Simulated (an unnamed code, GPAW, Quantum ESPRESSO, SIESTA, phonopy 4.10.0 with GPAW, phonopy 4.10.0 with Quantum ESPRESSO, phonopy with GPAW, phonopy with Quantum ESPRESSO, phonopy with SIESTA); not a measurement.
# N (P6_3/mmc): bases and programs for finite displacements

Wanted: supercells of N (P6_3/mmc) of one size, with several sources of forces.

Program: Quantum ESPRESSO 7.5. Level of theory: DFT LDA, plane waves, GBRV ultrasoft pseudopotentials (first level). Results are calculated unless marked as measured.

This is a report of a sequence of runs, with most program output left out.

## (1) The starting structure

Symmetry: P6_3/mmc, No. 194, hexagonal system. The conventional cell has a = 4.167 Å, b = 4.167 Å, c = 7.006 Å, α = 90.00°, β = 90.00°, γ = 120.00°. Nearest to N lie 1 N at 1.11 Å.

Coordinates:

```xyz
4
Lattice="4.1672 0.0000 0.0000 -2.0836 3.6089 0.0000 0.0000 0.0000 7.0060" Properties=species:S:1:pos:R:3 pbc="T T T"
N     0.0000    2.4060    2.3045
N     0.0000    2.4060    1.1985
N     2.0836    1.2030    5.8075
N     2.0836    1.2030    4.7015
```

## (2) A first look

A cheap run with smearing and empty bands tells whether the crystal has a gap, which sets the smearing width and the k meshes later on.

This step: DFT LDA, scalar-relativistic, plane waves, PAW; PAW set soft_1 (unnamed code).

Input file input.yaml:

```yaml
crystal:
  lattice:
    - [4.16723281, 0.0, 0.0]
    - [-2.08361641, 3.60892948, 0.0]
    - [0.0, 0.0, 7.00600351]
  atoms:
    - { symbol: "N", position: [0.33333333, 0.66666667, 0.32893004] }
    - { symbol: "N", position: [0.33333333, 0.66666667, 0.17106996] }
    - { symbol: "N", position: [0.66666667, 0.33333333, 0.82893004] }
    - { symbol: "N", position: [0.66666667, 0.33333333, 0.67106996] }
kpoints:
  mp_grid: { grid: [6, 6, 4] }
hamiltonian:
  xc: lda
  pseudopotentials: { kind: paw, paw: { folder: soft_1 }, xc_functional: pbe }
scf:
  occupations: { method: gaussian, width: 0.1 }
output:
  forces: true
  stress: true
  eigenvalues: true
```

Run with:

```bash
> dft run input.yaml --threads 4 --pin off --max-ram 9216MiB --backend cpu --events-out ev --progress --plain --runs-dir out
```

Run time: 0.89 s. Hardware: 4 threads of Arm Neoverse V2, shared host; peak memory 0.31 GiB; 1.8 s of CPU time.

Numbers from this step:

```yaml
pressure: -2.370 GPa
gap_on_the_k_mesh: 6.898 eV
volume_per_atom: 26.34 Å³
```

A gap of 6.9 eV opens on this mesh, so the crystal is taken as an insulator; the start stands at -2.4 GPa.

## (3) The level's own cell, Quantum ESPRESSO LDA

A level has its own equilibrium cell, which is sought here; levels that aren't relaxed below take the first one's cell. Plane waves with GBRV ultrasoft potentials: the basis doesn't move with the atoms and converges with the cutoff.

This step: DFT LDA, plane waves, GBRV ultrasoft pseudopotentials (Quantum ESPRESSO 7.5).

Input file relax.py:

```python
import os
import numpy as np
from ase.io import read, write
from ase.calculators.espresso import Espresso, EspressoProfile
from ase.constraints import FixSymmetry
from ase.optimize import BFGS
from ase.filters import FrechetCellFilter

def calculator(label):
    return Espresso(profile=EspressoProfile(command='mpirun -n 4 pw.x -nk 4', pseudo_dir=os.path.abspath('pseudo')), directory=label,
                    pseudopotentials={'N': 'N.upf'}, kpts=(6, 6, 4),
                    input_data=dict(ecutwfc=61.0, ecutrho=366.0, occupations='smearing', smearing='gaussian', degauss=0.002, conv_thr=1e-10,
                                    mixing_beta=0.7, electron_maxstep=200, tprnfor=True, tstress=True))

atoms = read('POSCAR')
atoms.set_constraint(FixSymmetry(atoms, symprec=1e-3))
atoms.calc = calculator('relax')
opt = BFGS(FrechetCellFilter(atoms), trajectory='relax.traj')
if not opt.run(fmax=0.002, steps=80):
    raise RuntimeError('relaxation not converged')
print('cell', atoms.cell.cellpar().round(4), 'volume per atom', round(atoms.get_volume() / len(atoms), 4))
```

Input file POSCAR:

```
N 
 1.0000000000000000
     4.1672328099999998    0.0000000000000000    0.0000000000000000
    -2.0836164099999999    3.6089294800000000    0.0000000000000000
     0.0000000000000000    0.0000000000000000    7.0060035100000002
 N  
   4
Direct
  0.3333333300000000  0.6666666700000000  0.3289300400000000
  0.3333333300000000  0.6666666700000000  0.1710699600000000
  0.6666666700000000  0.3333333300000000  0.8289300400000000
  0.6666666700000000  0.3333333300000000  0.6710699600000000
```

Run with:

```bash
> python relax.py
```

The steps of the relaxation:

```csv
step,energy less that of the first step (eV),largest force (eV/Å),volume (Å³)
1,0.0000,0.6817,105.37
2,0.0398,2.6688,105.14
3,-0.0036,0.0202,105.23
4,-0.0038,0.0110,105.14
5,-0.0104,0.6657,101.68
6,-0.0183,1.2534,96.09
7,-0.0284,1.7390,87.55
8,-0.0410,1.3194,83.61
9,-0.0532,0.0013,81.40
10,-0.0526,0.0379,79.65
11,-0.0528,0.0035,79.98
12,-0.0528,0.0078,79.98
13,-0.0530,0.1076,80.00
14,-0.0535,0.2114,79.83
15,-0.0551,0.4513,78.91
16,-0.0592,0.5954,76.70
17,-0.0605,0.3176,74.40
18,-0.0612,0.5117,74.64
19,-0.0618,0.4572,74.25
20,-0.0627,0.0387,72.39
21,-0.0627,0.0089,72.29
22,-0.0628,0.0003,72.36
```

```csv
cell as run,before,after,change
a (Å),4.167,3.503,-15.9 %
b (Å),4.167,3.503,-15.9 %
c (Å),7.006,6.809,-2.8 %
volume (Å³/atom),26.34,18.09,-31.3 %
```

The atoms that moved most (Å, as changes of fractional coordinates times the final cell):

```csv
atom,dx,dy,dz,length
N1,0.000,0.000,0.013,0.013
N2,0.000,0.000,-0.013,0.013
N4,0.000,0.000,-0.013,0.013
N3,0.000,0.000,0.013,0.013
```

The relaxed structure:

```cif
data_structure
_symmetry_space_group_name_H-M 'P 1'
_symmetry_Int_Tables_number 1
_cell_length_a 3.5028
_cell_length_b 3.5028
_cell_length_c 6.8095
_cell_angle_alpha 90.000
_cell_angle_beta 90.000
_cell_angle_gamma 120.000
_cell_volume 72.36
loop_
_atom_site_label
_atom_site_type_symbol
_atom_site_fract_x
_atom_site_fract_y
_atom_site_fract_z
_atom_site_occupancy
N1 N 0.33333 0.66667 0.33088 1
N2 N 0.33333 0.66667 0.16912 1
N3 N 0.66667 0.33333 0.83088 1
N4 N 0.66667 0.33333 0.66912 1
```

Worked out from the results:

```
volume per atom : 18.09 Å³
```

The cutoff is raised for this step, since the stress converges more slowly than the forces and a low one would shrink the cell.

## (4) Forces on displaced supercells, Quantum ESPRESSO LDA (own cell)

Moving one atom of a 2×2×2 supercell by 0.01 Å and reading all forces gives a row of force constants; symmetry keeps the number of cells small.

Input file forces.py:

```python
import os
import numpy as np
from ase.io import read, write
from ase.calculators.espresso import Espresso, EspressoProfile
from glob import glob

def calculator(label):
    return Espresso(profile=EspressoProfile(command='mpirun -n 4 pw.x -nk 4', pseudo_dir=os.path.abspath('pseudo')), directory=label,
                    pseudopotentials={'N': 'N.upf'}, kpts=(3, 3, 2),
                    input_data=dict(ecutwfc=45.0, ecutrho=270.0, occupations='smearing', smearing='gaussian', degauss=0.002, conv_thr=1e-10,
                                    mixing_beta=0.7, electron_maxstep=200, tprnfor=True, tstress=False))

forces = []
for name in sorted(glob('POSCAR-*')):
    atoms = read(name, format='vasp')
    atoms.calc = calculator(name.replace('POSCAR', 'disp'))
    forces.append(atoms.get_forces())
    print(name, 'energy', round(atoms.get_potential_energy(), 6), 'eV  largest force', round(float(abs(forces[-1]).max()), 5), 'eV/A', flush=True)
np.save('forces.npy', np.array(forces))
```

Input file POSCAR:

```
N 
 1.0000000000000000
     3.5028305010675518    0.0000000000000000    0.0000000000000000
    -1.7514152255337760    3.0335402135092311    0.0000000000000000
     0.0000000000000000    0.0000000000000000    6.8094941999999978
 N  
   4
Direct
  0.3333333333333333  0.6666666666666666  0.3308793000000000
  0.3333333333333333  0.6666666666666666  0.1691207000000000
  0.6666666666666666  0.3333333333333333  0.8308793000000000
  0.6666666666666666  0.3333333333333333  0.6691207000000000
```

Input file displace.py:

```python
import phonopy
from phonopy.interface.calculator import read_crystal_structure, write_supercells_with_displacements

cell, info = read_crystal_structure('POSCAR', interface_mode='vasp')
ph = phonopy.Phonopy(cell, supercell_matrix=[2, 2, 2], primitive_matrix='P')
ph.generate_displacements(distance=0.01)
write_supercells_with_displacements('vasp', ph.supercell, ph.supercells_with_displacements)
ph.save('phonopy_disp.yaml')
print(len(ph.supercells_with_displacements), 'displaced supercells of', len(ph.supercell), 'atoms')
```

Run with:

```bash
> python displace.py
> python forces.py
```

The largest force components lie between 1.3 and 1.4 eV/Å. The forces are taken at 45 Ry, well under the cutoff of the relaxation, so they carry a larger basis error.

## (5) From forces to phonons, Quantum ESPRESSO LDA (own cell)

Forces over shifts give the constants, symmetry fills in the rest, and the drift of the forces is removed so that the acoustic modes vanish at Γ. Only wavevectors that fit the supercell are exact.

Input file phonons.py:

```python
import numpy as np
import phonopy

ph = phonopy.load('phonopy_disp.yaml', produce_fc=False, is_nac=False)
f = np.load('forces.npy')
ph.forces = f - f.mean(axis=1, keepdims=True)
ph.produce_force_constants()
ph.symmetrize_force_constants()
ph.run_mesh([2, 2, 2], is_gamma_center=True)
for q, w, x in zip(ph.mesh.qpoints, ph.mesh.weights, ph.mesh.frequencies):
    print('q', np.round(q, 4), 'weight', w, 'THz', np.round(x, 3))
ph.run_mesh([15, 15, 15], is_gamma_center=True)
ph.run_thermal_properties(temperatures=[100, 300], cutoff_frequency=0.05)
for t, F, S, C in zip(*ph.thermal_properties.thermal_properties):
    print(f'T {t:.0f} K  F {F:.3f} kJ/mol  S {S:.3f} J/K/mol  Cv {C:.3f} J/K/mol')
```

Run with:

```bash
> python phonons.py
```

Numbers from this step:

| Property | Result |
| --- | --- |
| share of modes beyond 3i cm⁻¹ on the dense interpolated mesh | 0.2708 |
| lowest frequency on the path | -114.7 cm⁻¹ |
| highest optical zone-centre mode (no LO-TO term) | 2413 cm⁻¹ |
| lowest optical zone-centre mode | -86.1 cm⁻¹ |
| lowest mode on the q mesh (acoustic ones at the zone centre apart) | -105.2 cm⁻¹ |

No LO-TO term; unit eigenvectors of the mass-weighted matrix. Modes at Γ (negative means imaginary):

```csv
mode,frequency (cm⁻¹)
1,-86.1
2,-86.1
3,0.0
4,0.0
5,0.0
6,84.5
7,84.5
8,97.6
9,100.2
10,100.2
11,2411.4
12,2413.3
```

Displacements in mode 2 (-86.1 cm⁻¹), the largest set to 1:
```
N1   0.44  1.00  0.00
N2  -0.44 -1.00  0.00
N3  -0.44 -1.00  0.00
N4   0.44  1.00  0.00
```

Displacements in mode 6 (84.5 cm⁻¹), the largest set to 1:
```
N1   0.30  1.00  0.00
N2   0.30  1.00  0.00
N3  -0.30 -1.00  0.00
N4  -0.30 -1.00  0.00
```

Frequencies (cm⁻¹) at each irreducible wavevector; negative means imaginary. Frequencies by wavevector:

```csv
q (fractions),star,mode 1,mode 2,mode 3,mode 4,mode 10,mode 11,mode 12
0 0 0,1,-86.1,-86.1,0,0,100.2,2411,2413
-0.5 0 0,3,-105.2,-94.78,-48.83,29.57,110.8,2410,2410
0 0 -0.5,1,-55.36,-55.36,-55.36,-55.36,89.66,2412,2412
-0.5 0 -0.5,3,-63.99,-63.99,-20.58,-20.58,105.1,2410,2410
```

Phonopy, no LO-TO term. Phonon branches along the path, in cm⁻¹:

```csv
point,branch 1,branch 2,branch 3,branch 4,branch 9,branch 10,branch 11,branch 12
Γ,-86,-86,0,0,100,100,2411,2413
halfway,-97,-90,-36,21,104,106,2411,2412
M,-105,-95,-49,30,107,111,2410,2410
halfway,-111,-85,-56,41,102,115,2410,2410
K,-115,-71,-71,50,104,117,2410,2410
halfway,-101,-88,-41,29,101,109,2410,2412
Γ,-86,-86,0,0,100,100,2411,2413
halfway,-78,-78,-27,-27,96,96,2412,2413
A,-55,-55,-55,-55,90,90,2412,2412
halfway,-60,-60,-42,-42,98,98,2411,2411
L,-64,-64,-21,-21,105,105,2410,2410
halfway,-63,-63,-9,-9,106,106,2410,2410
H,-62,-62,31,31,107,107,2410,2410
halfway,-60,-60,-39,-39,100,100,2411,2411
A,-55,-55,-55,-55,90,90,2412,2412
jump to L,-64,-64,-21,-21,105,105,2410,2410
halfway,-94,-80,-29,-17,106,106,2410,2410
M,-105,-95,-49,30,107,111,2410,2410
jump to H,-62,-62,31,31,107,107,2410,2410
halfway,-101,-57,-57,33,104,113,2410,2410
K,-115,-71,-71,50,104,117,2410,2410
```

The thermal lines of the log leave the imaginary modes out and are not taken as results.

The lowest mode on the 2×2×2 mesh, acoustic ones at Γ apart, is imaginary, 105i cm⁻¹.

## (6) The level's own cell, GPAW LDA

A level has its own equilibrium cell, which is sought here; levels that aren't relaxed below take the first one's cell. Plane waves don't move with the atoms and converge with the cutoff; the PAW setups add fixed atomic parts.

This step: DFT LDA, scalar-relativistic, plane waves, GPAW PAW setups (GPAW 26.7.0).

Input file relax.py:

```python
import os
import numpy as np
from ase.io import read, write
from gpaw import GPAW, PW, FermiDirac
from ase.constraints import FixSymmetry
from ase.optimize import BFGS
from ase.filters import FrechetCellFilter

def calculator(label):
    return GPAW(mode=PW(850), xc='LDA', kpts={'size': (6, 6, 4), 'gamma': True}, occupations=FermiDirac(0.01),
                convergence={'forces': 1e-4, 'density': 1e-7}, maxiter=200, txt=label + '.txt')

atoms = read('POSCAR')
atoms.set_constraint(FixSymmetry(atoms, symprec=1e-3))
atoms.calc = calculator('relax')
opt = BFGS(FrechetCellFilter(atoms), trajectory='relax.traj')
if not opt.run(fmax=0.002, steps=80):
    raise RuntimeError('relaxation not converged')
print('cell', atoms.cell.cellpar().round(4), 'volume per atom', round(atoms.get_volume() / len(atoms), 4))
```

POSCAR is that of step 4.

Run with:

```bash
> mpirun -n 4 gpaw python relax.py
```

Step by step:

```csv
step,energy less that of the first step (eV),largest force (eV/Å),volume (Å³)
1,0.0000,0.8712,72.36
2,0.0621,3.3115,72.20
3,-0.0053,0.0553,72.29
4,-0.0053,0.0012,72.26
5,-0.0052,0.0820,72.15
6,-0.0049,0.1907,71.85
7,-0.0040,0.3130,71.12
8,-0.0019,0.3622,69.87
9,0.0001,0.2443,68.80
10,0.0005,0.0652,68.49
11,0.0000,0.0005,68.60
12,-0.0001,0.0054,68.64
13,-0.0002,0.0102,68.69
14,-0.0003,0.0153,68.78
15,-0.0005,0.0247,68.81
16,-0.0009,0.0474,68.85
17,-0.0010,0.0436,68.70
18,-0.0005,0.0168,68.38
19,0.0001,0.0043,68.22
20,0.0002,0.0003,68.16
```

```csv
"conventional cell, symmetrised",before,after,change
a (Å),3.503,3.414,-2.5 %
b (Å),3.503,3.414,-2.5 %
c (Å),6.809,6.754,-0.8 %
volume (Å³/atom),18.09,17.04,-5.8 %
```

Final coordinates:

```xyz
4
Lattice="3.4137 0.0000 0.0000 -1.7068 2.9563 0.0000 0.0000 0.0000 6.7543" Properties=species:S:1:pos:R:3 pbc="T T T"
N     0.0000    1.9709    2.2363
N     0.0000    1.9709    1.1409
N     1.7068    0.9854    5.6134
N     1.7068    0.9854    4.5181
```

Numbers from this step:

- volume per atom: 17.04 Å³

Its volume is 5.8 % below that of the first level, more than one functional should allow: the basis or the potentials of one of the two are at fault. The energy was lower at 72.3 Å³ than at the end (68.2 Å³): at this cutoff Pulay stress pulls the cell too small.

## (7) Forces on displaced supercells, GPAW LDA (own cell)

Input file forces.py:

```python
import os
import numpy as np
from ase.io import read, write
from gpaw import GPAW, PW, FermiDirac
from glob import glob
from ase.parallel import parprint, world

def calculator(label):
    return GPAW(mode=PW(650), xc='LDA', kpts={'size': (3, 3, 2), 'gamma': True}, occupations=FermiDirac(0.01),
                convergence={'forces': 1e-4, 'density': 1e-7}, maxiter=200, txt=label + '.txt')

forces = []
for name in sorted(glob('POSCAR-*')):
    atoms = read(name, format='vasp')
    atoms.calc = calculator(name.replace('POSCAR', 'disp'))
    forces.append(atoms.get_forces())
    parprint(name, 'energy', round(atoms.get_potential_energy(), 6), 'eV  largest force', round(float(abs(forces[-1]).max()), 5), 'eV/A', flush=True)
if world.rank == 0:
    np.save('forces.npy', np.array(forces))
```

Input file POSCAR:

```
N 
 1.0000000000000000
     3.4136833740901160    0.0000000000000000    0.0000000000000000
    -1.7068416870450580    2.9563365224386176    0.0000000000000000
     0.0000000000000000    0.0000000000000000    6.7543092999999983
 N  
   4
Direct
  0.3333333333333333  0.6666666666666667  0.3310856000000000
  0.3333333333333333  0.6666666666666667  0.1689144000000000
  0.6666666666666665  0.3333333333333334  0.8310856000000000
  0.6666666666666665  0.3333333333333334  0.6689144000000000
```

displace.py is that of step 4.

Run with:

```bash
> python displace.py
> mpirun -n 4 gpaw python forces.py
```

Worked out from the results:

```yaml
net_force_left_over_by_displaced_cell: 3.00e-5, 3.10e-4 eV/Å
```

The largest force component is 1.3 eV/Å. The forces are taken at 650 eV, well under the cutoff of the relaxation, so they carry a larger basis error.

## (8) From forces to phonons, GPAW LDA (own cell)

phonons.py is that of step 5.

Run with:

```bash
> python phonons.py
```

Numbers from this step:

```yaml
share_of_modes_beyond_3i_cm_minus1_on_the_dense_interpolated_mesh: 0.2394
lowest_frequency_on_the_path: -112.9 cm⁻¹
highest_optical_zone_centre_mode_no_lo_to_term: 2402 cm⁻¹
lowest_optical_zone_centre_mode: -73.47 cm⁻¹
lowest_mode_on_the_q_mesh_acoustic_ones_at_the_zone_centre_apart: -101.3 cm⁻¹
```

No LO-TO term; unit eigenvectors of the mass-weighted matrix. Modes at Γ (negative means imaginary):

```csv
mode,frequency (cm⁻¹)
1,-73.5
2,-73.5
3,0.0
4,0.0
5,0.0
6,93.5
7,93.5
8,112.3
9,123.7
10,123.7
11,2400.2
12,2402.1
```

Frequencies (cm⁻¹) at each irreducible wavevector; negative means imaginary. Frequencies by wavevector:

```csv
q (fractions),star,mode 1,mode 2,mode 3,mode 4,mode 10,mode 11,mode 12
0 0 0,1,-73.47,-73.47,0,0,123.7,2400,2402
-0.5 0 0,3,-101.3,-92.92,-47.83,37.84,133.3,2399,2399
0 0 -0.5,1,-43.04,-43.04,-43.04,-43.04,107.9,2401,2401
-0.5 0 -0.5,3,-54.78,-54.78,36.93,36.93,124,2399,2399
```

Phonopy, no LO-TO term. The phonon branches at the labelled points (cm⁻¹):

```csv
point,branch 1,branch 2,branch 3,branch 4,branch 9,branch 10,branch 11,branch 12
Γ,-74,-74,0,0,124,124,2400,2402
halfway,-89,-84,-34,27,125,129,2399,2401
M,-101,-93,-48,38,128,133,2399,2399
halfway,-109,-83,-55,52,123,136,2399,2399
K,-113,-69,-69,66,120,138,2398,2398
halfway,-96,-82,-39,38,123,132,2399,2400
Γ,-74,-74,0,0,124,124,2400,2402
halfway,-65,-65,-20,-20,119,119,2400,2402
A,-43,-43,-43,-43,108,108,2401,2401
halfway,-49,-49,-13,-13,115,115,2400,2400
L,-55,-55,37,37,124,124,2398,2398
halfway,-52,-52,39,39,124,124,2398,2398
H,-49,-49,44,44,125,125,2398,2398
halfway,-49,-49,11,11,117,117,2399,2399
A,-43,-43,-43,-43,108,108,2401,2401
jump to L,-55,-55,37,37,124,124,2398,2398
halfway,-89,-74,-12,21,126,127,2399,2399
M,-101,-93,-48,38,128,133,2399,2399
jump to H,-49,-49,44,44,125,125,2398,2398
halfway,-97,-49,-49,53,121,133,2398,2398
K,-113,-69,-69,66,120,138,2398,2398
```

The thermal lines of the log leave the imaginary modes out and are not taken as results.

The highest mode goes from 2413 cm⁻¹ in the first level to 2402 cm⁻¹, in a cell 5.8 % smaller.

## (9) The two compared: Quantum ESPRESSO LDA GBRV ultrasoft 45 (own cell) and GPAW LDA 650 (own cell)

Modes are matched by rank at each shared wavevector, so modes of unlike symmetry can be paired where their order differs.

Worked out from the results:

```yaml
root_mean_square_difference: 18.84 cm⁻¹
largest_difference: 57.51 cm⁻¹
root_mean_square_difference_on_the_path: 17.7 cm⁻¹
largest_difference_on_the_path: 59.2 cm⁻¹
```

The 12 of 45 modes that differ most. Frequencies side by side:

```csv
q (reciprocal lattice),mode,Quantum ESPRESSO LDA GBRV ultrasoft 45 (own cell) (cm⁻¹),GPAW LDA 650 (own cell) (cm⁻¹)
0 0 0,9,100.2,123.7
0 0 0,10,100.2,123.7
-0.5 0 0,5,78.73,97.29
-0.5 0 0,9,107.2,127.5
-0.5 0 0,10,110.8,133.3
0 0 -0.5,7,89.66,107.9
0 0 -0.5,8,89.66,107.9
0 0 -0.5,9,89.66,107.9
-0.5 0 -0.5,3,-20.58,36.93
-0.5 0 -0.5,4,-20.58,36.93
-0.5 0 -0.5,9,105.1,124
-0.5 0 -0.5,10,105.1,124
```

Lines: Quantum ESPRESSO LDA GBRV ultrasoft 45 (own cell). The phonon branches at the labelled points (cm⁻¹):

(Unchanged from step 5.)

The same for GPAW LDA 650 (own cell):

```csv
point,branch 1,branch 2,branch 3,branch 4,branch 9,branch 10,branch 11,branch 12
Γ,-74,-74,0,0,124,124,2400,2402
M,-101,-93,-48,38,128,133,2399,2399
K,-113,-69,-69,66,120,138,2398,2398
Γ,-74,-74,0,0,124,124,2400,2402
A,-43,-43,-43,-43,108,108,2401,2401
L,-55,-55,37,37,124,124,2398,2398
H,-49,-49,44,44,125,125,2398,2398
A,-43,-43,-43,-43,108,108,2401,2401
L,-55,-55,37,37,124,124,2398,2398
M,-101,-93,-48,38,128,133,2399,2399
H,-49,-49,44,44,125,125,2398,2398
K,-113,-69,-69,66,120,138,2398,2398
```

Differences on the mesh leave out the acoustic modes at Γ and count each listed wavevector once.

The largest difference on the solved modes is 57.5 cm⁻¹, 2.4 % of the first level's highest frequency, between 21i and 37 cm⁻¹ as paired by rank.

[end of part 1 of 2]

[Host names and launcher messages were left out of these logs when they were recorded.]

[Logs are printed without paths, hosts, clocks, repeated set-up lines and the standing remarks that a program may print on its own settings, such as how far it seeks lower states.]

[Hosts, paths, dates, database ids (printed as entryN), source tags and the programs' standing remarks are cut or masked in the printed files.]
